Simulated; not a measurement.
**Angle-resolved view of monolayer T-PbI2, strain -1 %**

Wanted: the bands by layer, the work function or ionisation potential, and valence spectra of monolayer T-PbI2, strain -1 %. Spin–orbit coupling is left out of the bands unless a step names it.

Main program and level: unnamed code; DFT, PBEsol, plane-wave PAW, scalar-relativistic; PAW set soft_1.

### Step 1. Set-up

The cell holds 3 atoms: 2 I and 1 Pb. Its edges and angles: a = 4.509 Å, b = 4.509 Å, c = 18.698 Å, α = 90.0°, β = 90.0°, γ = 120.0°. It derives from PbI2. How the cell was made: sheets cut from a layered crystal; 1 sheet; biaxial strain (%): -1. Regions: L1, 1 atom (1 I); L2, 1 atom (1 Pb); L3, 1 atom (1 I). Vacuum lies along c.

### Step 2. Relaxation

The cut or typed positions aren't at rest, and spectra shift with geometry, so the relaxation comes first. A dispersion term is on.

input.yaml reads:

```yaml
crystal:
  lattice:
    - [4.50945, 0.0, 0.0]
    - [-2.254725, 3.9052982569, 0.0]
    - [0.0, 0.0, 18.69781]
  atoms:
    - { symbol: I, position: [0.333333333, 0.666666667, 0.598883506] }
    - { symbol: Pb, position: [0.0, 0.0, 0.5] }
    - { symbol: I, position: [0.666666667, 0.333333333, 0.401116494] }
kpoints:
  mp_grid: { grid: [6, 6, 1] }
scf:
  occupations: { method: fermi_dirac, width: 0.02 }
  n_extra_bands: 8
hamiltonian:
  xc: pbesol
  pseudopotentials: { kind: paw, paw: { folder: soft_1 }, xc_functional: pbe }
  dispersion: d3bj
output:
  forces: true
  write_potential: true
  volumetric_format: []
relax:
  f_tol: 0.03
  max_steps: 45
```

The run is started by

```console
dft run input.yaml --threads 4 --pin off --max-ram 11264MiB --backend cpu --events-out ev --progress --plain --runs-dir out
```

Numbers of over 12 decimals in the logs are rounded to 6 here.

The log of the run:

```text
scf.n_extra_bands = 8 over 24 filled bands (N_el = 48.0): the run solves 32 bands
Engine: dft, x86_64-unknown-linux-gnu
Pseudopotentials: kind: paw
Pseudopotential: I, paw, valence charge 17, recommended cutoff 420 eV (normal), soft_1/I.paw
Pseudopotential: Pb, paw, valence charge 14, recommended cutoff 420 eV (normal), soft_1/Pb.paw
Functional definition: PBEsol
  exchange = pbesol_x
  correlation = pbesol_c
Crystal: 3 atoms, lattice volume = 329.282 Å³
Basis set: ecut = 420 eV, 6477 PW (Γ), exchange–correlation on 64×64×250 points (8 copies of the dense FFT grid, shifted against one another)
Bands: 32, of which v1, the nominal top of the filled ones, is band 24 counted from 1 (23 counted from 0)
Symmetry: 12 space group operations
Space group: P-3m1 (ITA 164), of the structure as read, at distance tolerance 6.9e-5 Å
k-points: 7 of 36
Non-local potential: I, projectors of the file, l = 0: 2, l = 1: 2, l = 2: 2, l = 3: 1
Non-local potential: Pb, projectors of the file, l = 0: 2, l = 1: 2, l = 2: 2, l = 3: 1
PAW form: soft (Blöchl's): semilocal exchange-correlation on the pseudo side does not see the compensation charge
PAW frozen core: I, regenerated for the run's functional, and the local potential with it (the file was generated under x = pbe(κ = 0.804, μ = 0.219515), c = pbe(β = 0.066725))
PAW frozen core: Pb, regenerated for the run's functional, and the local potential with it (the file was generated under x = pbe(κ = 0.804, μ = 0.219515), c = pbe(β = 0.066725))
PAW one-centre angular grid: I, 590 points (default); XC on 64 Gauss nodes
PAW one-centre angular grid: Pb, 590 points (default); XC on 64 Gauss nodes
Initial density: superposition of atomic densities (neutral atoms: chi_scale 0, normalization atom)
Initial wavefunctions: pseudopotential atomic-orbital guess
Functional: x = pbesol(κ = 0.804, μ = 0.123457), c = pbesol(β = 0.046)
iter 1 solved again at ethr=1.27e-3 eV; its pass at ethr=3.10e-3 eV (dr2=6.09e-1 eV) is discarded
SCF iter   1: F=—  HF=-26624.492648 eV  |F-HF|=—  |Δ(HF+E_count)|=         —  Δρ=8.30e-3  dr2=5.87e-1  ethr=1.27e-3  ⟨swp⟩=1.4  Hψ=1653  notcnv=0
preconditioner: auto → Resta (q_TF=auto, 1.979 Å⁻¹)  ε∞=1.6  [insulator: Δε(μ)=2.732 eV  Ē_g=14.129 eV  σ=0.020 eV  W_gap=1.00  n_scr=52 (ndim 8)  ℏωp=10.8 eV  f_vac=0.618  D(μ)=0.00/eV (n_scr^D=0)  ε∞_Penn≈1.6  vacuum switching on, ρ_ref=1.4e-2 e/Å³]
SCF iter   2: F=—  HF=-26624.347940 eV  |F-HF|=—  |Δ(HF+E_count)|=   1.45e-1  Δρ=3.50e-3  dr2=6.12e-2  ethr=1.22e-3  ⟨swp⟩=3.7  Hψ=392  notcnv=0
SCF iter   3: F=—  HF=-26624.338924 eV  |F-HF|=—  |Δ(HF+E_count)|=   9.02e-3  Δρ=1.83e-3  dr2=1.25e-2  ethr=1.27e-4  ⟨swp⟩=3.3  Hψ=412  notcnv=0  defer=18
SCF iter   4: F=—  HF=-26624.338561 eV  |F-HF|=—  |Δ(HF+E_count)|=   3.63e-4  Δρ=5.47e-4  dr2=6.92e-4  ethr=2.61e-5  ⟨swp⟩=3.1  Hψ=325  notcnv=0  defer=18
SCF iter   5: F=—  HF=-26624.338822 eV  |F-HF|=—  |Δ(HF+E_count)|=   2.61e-4  Δρ=1.18e-4  dr2=2.41e-5  ethr=1.44e-6  ⟨swp⟩=2.0  Hψ=261  notcnv=0  defer=18
SCF iter   6: F=-26624.338842 eV  HF=-26624.338841 eV  |F-HF|=1.50e-7  |Δ(HF+E_count)|=   1.93e-5  Δρ=1.31e-5  dr2=6.47e-7  ethr=4.69e-8  ⟨swp⟩=12.0  Hψ=1928  notcnv=0
SCF 1 converged in 6 iterations: F = -26624.338842 eV  dr2 = 6.47e-7
  greatest PAW one-centre occupation: 0.999 electrons in one spin orbital (limit 2), on the I atom at site 2 (counted from 0), in its partial waves of l = 2
relax step   1: F+E_penalty+E_count = -26624.33884158 eV  Δ(F+E_penalty+E_count) = +0.000e0 eV  max|allowed force component| = 6.422e-2 eV/Å  Δτ_max = 0.0000 Å  (6 SCF iters, dr2 threshold 2.25e-5 eV, accepted)
Initial density: handed on by an earlier stage of this run
Initial wavefunctions: those handed on with the density
iter 1 solved again at ethr=1.84e-6 eV; its pass at ethr=3.10e-3 eV (dr2=8.83e-4 eV) is discarded
SCF iter   1: F=—  HF=-26624.340028 eV  |F-HF|=—  |Δ(HF+E_count)|=         —  Δρ=3.00e-4  dr2=8.26e-4  ethr=1.84e-6  ⟨swp⟩=2.7  Hψ=780  notcnv=0  defer=18
preconditioner: auto → Resta (q_TF=auto, 1.979 Å⁻¹)  ε∞=1.6  [insulator: Δε(μ)=2.494 eV  Ē_g=14.267 eV  σ=0.020 eV  W_gap=1.00  n_scr=52 (ndim 8)  ℏωp=10.8 eV  f_vac=0.622  D(μ)=0.00/eV (n_scr^D=0)  ε∞_Penn≈1.6  vacuum switching on, ρ_ref=1.5e-2 e/Å³]
SCF iter   2: F=—  HF=-26624.339859 eV  |F-HF|=—  |Δ(HF+E_count)|=   1.69e-4  Δρ=1.39e-4  dr2=1.32e-4  ethr=1.72e-6  ⟨swp⟩=2.1  Hψ=268  notcnv=0  defer=18
SCF iter   3: F=—  HF=-26624.339836 eV  |F-HF|=—  |Δ(HF+E_count)|=   2.26e-5  Δρ=7.80e-5  dr2=1.47e-5  ethr=2.75e-7  ⟨swp⟩=2.1  Hψ=257  notcnv=0  defer=18
SCF iter   4: F=—  HF=-26624.339851 eV  |F-HF|=—  |Δ(HF+E_count)|=   1.47e-5  Δρ=1.32e-5  dr2=4.51e-7  ethr=3.06e-8  ⟨swp⟩=2.3  Hψ=278  notcnv=0  defer=18
SCF iter   5: F=-26624.339851 eV  HF=-26624.339851 eV  |F-HF|=9.19e-9  |Δ(HF+E_count)|=   8.46e-8  Δρ=2.43e-6  dr2=1.88e-8  ethr=2.08e-10  ⟨swp⟩=10.0  Hψ=1431  notcnv=0
SCF 2 converged in 5 iterations: F = -26624.339851 eV  dr2 = 1.88e-8
relax step   2: F+E_penalty+E_count = -26624.33985118 eV  Δ(F+E_penalty+E_count) = -1.010e-3 eV  max|allowed force component| = 1.666e-2 eV/Å  Δτ_max = 0.0214 Å  (5 SCF iters, accepted)
NSCF: frozen V_eff on 7 k-points
the band table was solved once a step of the walk had ended and its energy, with any forces and stress, was formed, with the checks that follow a solve (1642 applications of the Hamiltonian). They found nothing against the state; the energy, forces and stress were not computed again (output.eigenvalues in the input reference)
SCF converged after 5 iterations
Free energy (F): -26624.339851 eV
Harris-Foulkes:  -26624.339851 eV  (|F-HF|=9.19e-9)
Internal energy: -26624.339851 eV  (E = F + TS)
E sigma→0 (E₀):  -26624.339851 eV
Fermi energy:    -0.758229 eV
--- Per-component energies (eV) ---
  E_band       = -1204.194278
  E_kinetic    = 610.144986
  E_local      = -23284.918038  (includes V_loc(G=0)·N_el)
  E_nonlocal   = 541.953292
  E_hartree    = 11105.503764
  E_xc         = -419.042020
  E_vxc        = -360.104867  (∫ρ·V_xc dr)
  E_paw        = -19646.892962  (= ΣΔE_a)
  E_vpaw       = -922.272884  (= ΣTr[D̂ρ^β])
  E_aug_tail   = -0.004966  (compensation charges beyond the density's cutoff)
  E_ewald      = 4468.633618
  E_disp       = -0.603968  (pairwise vdW)
  E_core_change = 0.886442  (= ΣΔE_core)
  E_smearing   = -0.000000  (= −TS)
  E_closure    = -0.000000  (closes the sum)
  Σ components = -26624.339851   (vs F -26624.339851, Δ=0.00e0)
--- Forces (eV/Å), atoms counted from 1 ---
  atom   1  I      0.00000000     0.00000000    -0.01665663
  atom   2  Pb     0.00000000     0.00000000     0.00000000
  atom   3  I     -0.00000000    -0.00000000     0.01665663
  max |Σ_I F_I| component: 4.63e-18 eV/Å
--- Band table (eV; the first three rows and the last of 7) ---
  k-point 0: bands = [... 20 lower, -2.8503, -2.5953, -2.5953, -2.3920, 0.4655, 1.4728, 1.4728, 3.6758, ... 4 higher]
  k-point 1: bands = [... 20 lower, -3.1700, -3.0591, -2.5813, -2.0229, 0.9920, 1.5913, 1.7217, 4.0446, ... 4 higher]
  k-point 2: bands = [... 20 lower, -3.6015, -2.9792, -2.6835, -2.3989, 1.1795, 2.0285, 2.2060, 3.7860, ... 4 higher]
  k-point 6: bands = [... 20 lower, -4.3697, -3.0317, -3.0317, -2.1964, 1.8954, 1.8954, 2.5943, 5.1736, ... 4 higher]
--- Relaxed structure (2 steps of the walk, 2 accepted, 0 SCFs on fresh bases) ---
  F+E_penalty+E_count = -26624.33985118 eV   max|allowed force component| = 1.666e-2 eV/Å
  atoms:
    - { symbol: I, position: [0.333333, 0.666667, 0.600025] }
    - { symbol: Pb, position: [0, 0.0, 0.5] }
    - { symbol: I, position: [0.666667, 0.333333, 0.399975] }
```

Elapsed: 6.8 s, on 4 threads of Intel Xeon at 2.50GHz (Skylake/Cascade Lake), shared host; peak memory 0.64 GiB; 20 s of CPU time.

Relaxation path:

```
step  energy less that of the first step (eV)  largest force component (eV/Å)
   1                                   0.0000                          0.0642
   2                                  -0.0010                          0.0167
```

Forces are held to the 12 operations that the run works with; a distortion that breaks them can't arise in this run.

The atoms that moved most (Å):

```
atom     dx     dy      dz  length
  I1  0.000  0.000   0.021   0.021
  I3  0.000  0.000  -0.021   0.021
```

The relaxed structure:

```xyz
3
Lattice="4.5094 0.0000 0.0000 -2.2547 3.9053 0.0000 0.0000 0.0000 18.6978" Properties=species:S:1:pos:R:3
I     0.0000    2.6035   11.2192
Pb    0.0000    0.0000    9.3489
I     2.2547    1.3018    7.4786
```

Numbers from this step:

```yaml
free_energy: -26624.3399 eV
fermi_energy: -0.7582 eV
symmetry_operations: 12
gap_on_the_k_mesh: 2.488 eV
ionisation_potential_upper_face: 6.304 eV
upper_vacuum_level_less_the_lowest_empty_level_kohn_sham_affinity: 3.816 eV
ionisation_potential_lower_face: 6.304 eV
```

The relaxation ends 0.3 meV an atom lower, with a largest force component of 0.017 eV/Å.

### Step 3. Layer-resolved bands, DOS and potential

The main run: bands along the zone's path, the projected DOS and the planar potential.

input.yaml reads:

```yaml
crystal:
  lattice:
    - [4.5094499999, 0.0, 0.0]
    - [-2.2547249999, 3.905298257, 0.0]
    - [0.0, 0.0, 18.69781]
  atoms:
    - { symbol: I, position: [0.3333333333, 0.6666666667, 0.6000253567] }
    - { symbol: Pb, position: [0.0, 0.0, 0.5] }
    - { symbol: I, position: [0.6666666667, 0.3333333333, 0.3999746433] }
kpoints:
  mp_grid: { grid: [6, 6, 1] }
scf:
  occupations: { method: fermi_dirac, width: 0.02 }
  n_extra_bands: 9
hamiltonian:
  xc: pbesol
  pseudopotentials: { kind: paw, paw: { folder: soft_1 }, xc_functional: pbe }
output:
  forces: true
  write_potential: true
  volumetric_format: []
  dos:
    projected: true
    de: 0.05
    e_range: [-30, 12]
    method: { smearing: { sigma: 0.12, scheme: gaussian } }
  eigenstates:
    kpoints:
      - [0.33333333, 0.33333333, 0.0]
      - [0.31666667, 0.31666667, 0.0]
      - [0.3, 0.3, 0.0]
      - [0.28333333, 0.28333333, 0.0]
      - [0.26666667, 0.26666667, 0.0]
      - [0.25, 0.25, 0.0]
      # [... 40 more points ...]
      - [0.36666667, 0.26666667, 0.0]
      - [0.35, 0.3, 0.0]
    e_range: [-8.0, 6.0]
    unfold:
      supercell_matrix: [[1, 0, 0], [0, 1, 0], [0, 0, 1]]
      layers:
        axis: 3
        edges: [0.186046, 0.424981, 0.467911, 0.532089, 0.575019, 0.813954]
```

The log of the run:

```text
[...]
Crystal: 3 atoms, lattice volume = 329.282 Å³
Basis set: ecut = 420 eV, 6477 PW (Γ), exchange–correlation on 64×64×250 points (8 copies of the dense FFT grid, shifted against one another)
Bands: 33, of which v1, the nominal top of the filled ones, is band 24 counted from 1 (23 counted from 0)
Symmetry: 12 space group operations
[...]
k-points: 7 of 36
[...]
SCF iter   7: F=-26623.735883 eV  HF=-26623.735883 eV  |F-HF|=3.11e-8  |Δ(HF+E_count)|=   3.42e-7  Δρ=3.36e-6  dr2=3.15e-8  ethr=2.08e-10  ⟨swp⟩=20.3  Hψ=2122  notcnv=0
SCF 1 converged in 7 iterations: F = -26623.735883 eV  dr2 = 3.15e-8
[...]
NSCF: frozen V_eff on 48 k-points
SCF converged after 7 iterations
Free energy (F): -26623.735883 eV
[...]
Internal energy: -26623.735883 eV  (E = F + TS)
E sigma→0 (E₀):  -26623.735883 eV
Fermi energy:    -0.758214 eV
[...]
--- Forces (eV/Å), atoms counted from 1 ---
  atom   1  I     -0.00000000    -0.00000000     0.02952097
  atom   2  Pb     0.00000000    -0.00000000     0.00000000
  atom   3  I     -0.00000000     0.00000000    -0.02952097
  max |Σ_I F_I| component: 2.78e-17 eV/Å
--- Band table (eV; the first three rows and the last of 7) ---
  k-point 0: bands = [... 20 lower, -2.8503, -2.5952, -2.5952, -2.3919, 0.4654, 1.4728, 1.4728, 3.6755, ... 5 higher]
  k-point 1: bands = [... 20 lower, -3.1700, -3.0591, -2.5812, -2.0229, 0.9921, 1.5913, 1.7218, 4.0444, ... 5 higher]
  k-point 2: bands = [... 20 lower, -3.6014, -2.9792, -2.6834, -2.3988, 1.1795, 2.0285, 2.2061, 3.7859, ... 5 higher]
  k-point 6: bands = [... 20 lower, -4.3697, -3.0317, -3.0317, -2.1964, 1.8954, 1.8954, 2.5944, 5.1735, ... 5 higher]
```

The job ended after 16 s (4 threads; peak memory 0.73 GiB).

Reading the cycles: dr2 is the Hartree energy of the density residual (eV), the measure of convergence; HF is the Harris–Foulkes estimate of the energy, which meets the free energy F at convergence.

Numbers from this step:

```yaml
free_energy: -26623.7359 eV
zero_of_energy: valence-band maximum
share_of_occupied_states_in_no_projected_shell: 0.003 of the occupied states in the window
ionisation_potential_upper_face: 6.281 eV
ionisation_potential_lower_face: 6.281 eV
gap_on_the_path: 2.465 eV
```

A(k,E), total over k along the path and E. Zero: valence-band maximum.

Ten even steps from '0' (0.01 eV⁻¹) to '9' (6.14 eV⁻¹), each cell a mean:
```
000000000000100000000122200000
210000000000000000000000000012
223332210000000001234444433322
444445443333333444211111134444
000000024432122222222222210000
000000000022222100000000000000
000000000000000000000000000000
000000000000000000000000000000
000000000000000000000000000000
000000000000000000000000000000
222222222232223222221000012222
122222345558986433345655543221
333233433674346776422112222333
001222244200000122344444442100
554344310000000001210000013455
222110000000000000012222222222
000000000000000000000000000000
000000000000000000000000000000
000000000000000000000000000000
000000000000000000000000000000
000000000000000000000000000000
000000000000000000000000000000
```
Columns: k along the path (Å⁻¹) from 0 to 2.20; rows upwards: E (eV) from -6.43 to 5.61.

A(k,E), top over k along the path and E. Zero: valence-band maximum.

Ten even steps from '_' (0.00 eV⁻¹) to '@' (2.07 eV⁻¹), each cell a mean:
```
________________________..________________........__________
....______________________________________________________..
....::::::....______________________..::::::::::::::::::....
::::::::::::::::................::::..____________..::::::::
______________..::::..______......................__________
____________________..........______________________________
____________________________________________________________
____________________________________________________________
____________________________________________________________
____________________________________________________________
::::::::::::::::::::::::::::::::::::::::..________..::::::::
..::::::::::--==++++**%%@@%%##==------==++****++**++--::::..
----------====----++**==--==++****++--::......::::::::------
____..::::....----..__________..::::::--==========--::..____
====----------____________________..::..__________..::--====
..::....________________________________..::::....::::::....
____________________________________________________________
____________________________________________________________
____________________________________________________________
____________________________________________________________
____________________________________________________________
____________________________________________________________
```
Columns: k along the path (Å⁻¹) from 0 to 2.20; rows upwards: E (eV) from -6.43 to 5.61.

A(k,E), middle over k along the path and E. Zero: valence-band maximum.

Ten even steps from '_' (0.00 eV⁻¹) to '@' (1.10 eV⁻¹), each cell a mean:
```
________________________________________..::::::::..________
..________________________________________________________..
----------::::::..________________::==**##%%%%%%##**==------
@@%%%%%%@@@@@@########%%%%%%##%%@@%%++--::::::..::++%%@@@@@@
____________..--****++======++==----------::::::::..________
____________________............____________________________
____________________________________________________________
____________________________________________________________
____________________________________________________________
____________________________________________________________
........................................____________........
__....................------::..____....::::::::::......____
......____........----::..::--------::....____..____........
______........----..__________..::....::----======--::______
============--____________________..::..__________..::--====
::::::..______________________________..::::::::::::::::::::
____________________________________________________________
____________________________________________________________
____________________________________________________________
____________________________________________________________
____________________________________________________________
____________________________________________________________
```
Columns: k along the path (Å⁻¹) from 0 to 2.20; rows upwards: E (eV) from -6.43 to 5.61.

[end of part 1 of 2]

[Logs are printed without paths, hosts, clocks, repeated set-up lines and the standing remarks that a program may print on its own settings, such as how far it seeks lower states.]

[Hosts, paths, dates, database ids (printed as entryN), source tags and the programs' standing remarks are cut or masked in the printed files.]

[Maps of the electrostatic potential energy from the program leave out the sawtooth potential of an applied field or a dipole correction, so their vacuum need not be flat; work functions include it.]
